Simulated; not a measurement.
# The ZnS/CdS superlattice along [001]: levels across the interface, part 4 of 4

How do the two sides of the ZnS/CdS superlattice along [001] line up? Spin–orbit coupling is left out of the bands throughout.

DFT, LDA, plane-wave PAW, default files, scalar-relativistic.

So far, gap on the k-mesh (eV): step 3 (layer-resolved bands, DOS and potential) 1.24.

### Step 5. An end member: CdS

System of this step: CdS. The structure is tetragonal, space group I-4m2 (No. 119). Conventional cell: a = 3.821 Å, b = 3.821 Å, c = 6.248 Å, α = 90.00°, β = 90.00°, γ = 90.00°. Nearest to Cd lie 4 S at 2.47 Å. Nearest to S lie 4 Cd at 2.47 Å. Farther neighbours and most contacts between anions are not listed.

The pure end member fixes one end of the scale.

Contents of input.yaml:

```yaml
crystal:
  lattice:
    - [3.8212050455, 0.0, 0.0]
    - [0.0, 3.8212050455, 0.0]
    - [0.0, 0.0, 6.2479606301]
  atoms:
    - { symbol: Cd, position: [0.0, 0.0, 0.0] }
    - { symbol: S, position: [0.5, 0.0, 0.25] }
    - { symbol: Cd, position: [0.5, 0.5, 0.5] }
    - { symbol: S, position: [0.0, 0.5, 0.75] }
kpoints:
  mp_grid: { grid: [8, 8, 6] }
scf:
  occupations: { method: fermi_dirac, width: 0.02 }
  n_extra_bands: 8
hamiltonian:
  xc: lda
  pseudopotentials: { kind: paw }
output:
  forces: true
  stress: true
  write_potential: true
  volumetric_format: []
  dos:
    projected: true
    de: 0.05
    e_range: [-30, 12]
    nscf_kmesh: { grid: [12, 12, 8] }
```

Launch:

```console
$ dft run input.yaml --threads 3 --pin off --max-ram 8192MiB --backend cpu --events-out ev --progress --plain --runs-dir out
```

Numbers of over 12 decimals in the logs are rounded to 6 here.

The log of the run:

```text
[...]
Crystal: 4 atoms, lattice volume = 91.230 Å³
Basis set: ecut = 420 eV, 1789 PW (Γ)
Bands: 34, of which v1, the nominal top of the filled ones, is band 26 counted from 1 (25 counted from 0)
Symmetry: 16 space group operations
[...]
k-points: 60 of 384 (time reversal used)
[...]
SCF iter   1: F=—  HF=-17977.179772 eV  |F-HF|=—  |Δ(HF+E_count)|=         —  Δρ=8.56e-3  dr2=6.09e-2  ethr=1.77e-3  ⟨swp⟩=6.2  Hψ=8594  notcnv=0  defer=1
[...]
SCF iter   7: F=-17977.159771 eV  HF=-17977.159771 eV  |F-HF|=7.71e-10  |Δ(HF+E_count)|=   5.73e-8  Δρ=1.97e-6  dr2=3.22e-9  ethr=1.92e-10  ⟨swp⟩=11.5  Hψ=12119  notcnv=0
SCF 1 converged in 7 iterations: F = -17977.159771 eV  dr2 = 3.22e-9
[...]
SCF converged after 7 iterations
Free energy (F): -17977.159771 eV
[...]
Internal energy: -17977.159771 eV  (E = F + TS)
E sigma→0 (E₀):  -17977.159771 eV
Fermi energy:    8.456039 eV
[...]
--- Stress (GPa, compression-positive) ---
        3.796077       0.000000       0.000000
        0.000000       3.796077      -0.000000
        0.000000       0.000000       0.115329
  P = ⅓ Tr σ = 2.5692 GPa (25.692 kbar)
--- Band table (eV; the first three rows and the last of 60) ---
  k-point 0: bands = [... 22 lower, 6.1303, 7.4150, 8.0429, 8.0429, 8.8483, 11.5585, 12.9345, 14.2556, ... 4 higher]
  k-point 1: bands = [... 22 lower, 6.2389, 6.8224, 7.8813, 7.8813, 9.4421, 11.5891, 12.9287, 14.0010, ... 4 higher]
  k-point 2: bands = [... 22 lower, 6.5440, 6.5440, 7.4775, 7.4775, 10.3956, 11.5871, 12.9009, 13.4729, ... 4 higher]
  k-point 59: bands = [... 22 lower, 5.2429, 5.2429, 5.2959, 5.2959, 12.7260, 12.7260, 12.9241, 12.9241, ... 4 higher]
```

It took 15 s on 3 threads of Intel Xeon at 2.80GHz (Skylake/Cascade Lake), shared host; peak memory 0.51 GiB; 41 s of CPU time.

This step gave:

- free energy: -17977.1598 eV
- Fermi energy: 8.456 eV
- pressure: 2.569 GPa
- gap on the k-mesh: 0.8054 eV
- share of occupied states in no projected shell: 0.0117 of the occupied states in the window

This run's widths, added to any smearing of the DOS itself: Gaussian 0.35 eV, Lorentzian 0.1 eV plus 0.03 an eV of depth. Intensity against binding energy, zero at the valence-band maximum; values in % of the maximum within 13 eV:

| binding energy (eV) | 21.2 eV | 150 eV | 1486.7 eV | 5950 eV |
| --- | --- | --- | --- | --- |
| -1 | 0.306 | 0.457 | 0.126 | 0.138 |
| 0 | 1.86 | 2.89 | 0.409 | 0.410 |
| 1 | 18.0 | 28.3 | 3.08 | 3.00 |
| 2 | 22.6 | 35.7 | 3.88 | 4.04 |
| 3 | 12.6 | 20.3 | 2.54 | 3.14 |
| 4 | 8.53 | 14.6 | 2.58 | 4.44 |
| 5 | 6.60 | 10.9 | 2.10 | 3.54 |
| 6 | 2.58 | 2.96 | 2.35 | 2.49 |
| 7 | 22.9 | 25.0 | 23.7 | 24.9 |
| 8 | 95.0 | 95.7 | 93.5 | 93.4 |
| 9 | 5.56 | 5.88 | 5.49 | 5.59 |
| 10 | 1.44 | 1.93 | 1.52 | 1.72 |
| 11 | 0.670 | 1.97 | 1.01 | 1.53 |
| 12 | - | 12.9 | 4.01 | 9.00 |
| 13 | - | 12.2 | 3.61 | 8.82 |
| 14 | - | 1.46 | 0.530 | 1.07 |

Maxima picked by a test of local sharpness, so broad peaks and shoulders can be missing; peaks within 0.45 eV of a curve's cut are left out. Valence peaks, by row:

| photon energy (eV) | binding energy (eV) | height (% of the maximum within 13 eV) | main shell | its share (%) |
| --- | --- | --- | --- | --- |
| 21.2 | 7.834 | 100 | Cd 4d | 95.38 |
| 21.2 | 4.484 | 12.26 | S 3p | 87.77 |
| 21.2 | 1.634 | 23.48 | S 3p | 91.78 |
| 150 | 12.48 | 34.41 | S 3s | 91.14 |
| 150 | 7.884 | 100 | Cd 4d | 90.91 |
| 150 | 4.484 | 20.93 | S 3p | 83.17 |
| 150 | 1.684 | 37.1 | S 3p | 94.01 |
| 1487 | 12.48 | 10.14 | S 3s | 72.24 |
| 1487 | 7.834 | 100 | Cd 4d | 99.32 |
| 5950 | 12.48 | 24.04 | S 3s | 82.91 |
| 5950 | 7.834 | 100 | Cd 4d | 98.7 |
| 5950 | 4.434 | 6.17 | Cd 5s | 52.98 |

From the valence-band maximum. The planar mean, electrostatic potential by z:

z (Å), planar mean, electrostatic potential (eV) and a bar from the least value:
```
     0.00      -3.21 
     0.28      -2.63 #######
     0.56      -1.51 ######################
     0.83      -0.89 ##############################
     1.11      -1.79 ##################
     1.39      -2.56 ########
     1.80      -2.46 ##########
     2.08      -1.48 ######################
     2.36      -0.91 ##############################
     2.64      -1.79 ##################
     2.92      -2.87 ####
     3.19      -3.17 #
     3.47      -2.36 ###########
     3.75      -1.24 #########################
     4.03      -1.00 #############################
     4.30      -2.08 ###############
     4.72      -2.65 #######
     5.00      -2.31 ############
     5.28      -1.20 ##########################
     5.55      -1.03 ############################
     5.83      -2.08 ###############
     6.11      -3.05 ##
```

The spectra weight each projected shell by its atomic cross section (Dirac–Hartree–Slater) and angular factor, for unpolarised light with the analyser at 54.7° from the beam. Broadening, on top of any smearing of the DOS itself: a Gaussian of 0.35 eV and a Lorentzian of 0.1 eV plus 0.03 times the binding energy (full widths), Fermi edge at 20 K. Curves are cut 10 eV under the photon energy, above any shell that the free atom's threshold puts out of reach, or at the lower edge of the window: 11.2 eV at 21.2 eV, 14.5 eV at 150 eV, 14.5 eV at 1486.7 eV and 14.5 eV at 5950 eV. Dipole terms alone, which is rough above 3 keV; no background, satellites or final-state effects.

How the area divides among the shells (%):

| shell | 21.2 eV | 150 eV | 1486.7 eV | 5950 eV |
| --- | --- | --- | --- | --- |
| Cd 5s | 0.0 | 1.1 | 1.0 | 4.8 |
| Cd 4d | 62.7 | 42.7 | 88.1 | 76.8 |
| S 3s | 0.0 | 14.2 | 6.3 | 15.0 |
| S 3p | 37.1 | 41.9 | 4.5 | 3.1 |

Cross sections used, in Mb an electron:

| shell | 21.2 eV | 150 eV | 1486.7 eV | 5950 eV |
| --- | --- | --- | --- | --- |
| Cd 5s | 0.0084 | 0.012 | 3.6e-4 | 2.6e-5 |
| Cd 4d | 0.96 | 0.037 | 0.0026 | 3.2e-5 |
| S 3s | - | 0.067 | 9.8e-4 | 3.4e-5 |
| S 3p | 1.1 | 0.071 | 2.5e-4 | 2.5e-6 |

### Step 6. Summary of results

* valence top of CdS above that of ZnS: +0.08 eV (mean potential over one period in the middle of each side, tied to the strained bulks)
* gaps of the strained bulks: ZnS 1.95 eV, CdS 0.81 eV

What this shows: The valence top of CdS above that of ZnS comes to +0.08 eV. Step by step: the mean potential in the middle of the ZnS side and of the CdS side, each less its bulk's mean potential counted from that bulk's valence top, puts the two valence tops at -0.01 and +0.07 eV on the superlattice's scale. A full set of core levels wasn't obtained in this session. At 21.2 eV the valence spectrum has its highest listed peaks within 10.8 eV at 1.9 eV (S 3p), 4.8 eV (S 3p), 6.6 eV (Zn 3d) and 7.8 eV (Cd 4d). At 1486.7 eV the valence spectrum has its highest listed peaks within 13 eV at 6.4 eV (Zn 3d) and 7.8 eV (Cd 4d). The shell named is the one with most of the intensity, cross sections included, not always the one with most states there. In the main run, from 1486.7 eV towards hard X-rays the S 3s share grows by 29 points, as its cross section falls more slowly with photon energy than those of the shells it gains on. Semilocal functionals put filled localised shells such as Zn 3d too near the top of the filled states. Spin–orbit coupling is left out, which matters for the heavy atoms here. The offset carries the semilocal error of both valence tops and lacks spin–orbit coupling, and each side is only a few planes thick. Semilocal gaps are too small as a rule.

[Logs are printed without paths, hosts, clocks, repeated set-up lines and the standing remarks that a program may print on its own settings, such as how far it seeks lower states.]

[Hosts, paths, dates, database ids (printed as entryN), source tags and the programs' standing remarks are cut or masked in the printed files.]

[Maps of the electrostatic potential energy from the program leave out the sawtooth potential of an applied field or a dipole correction, so their vacuum need not be flat; work functions include it.]
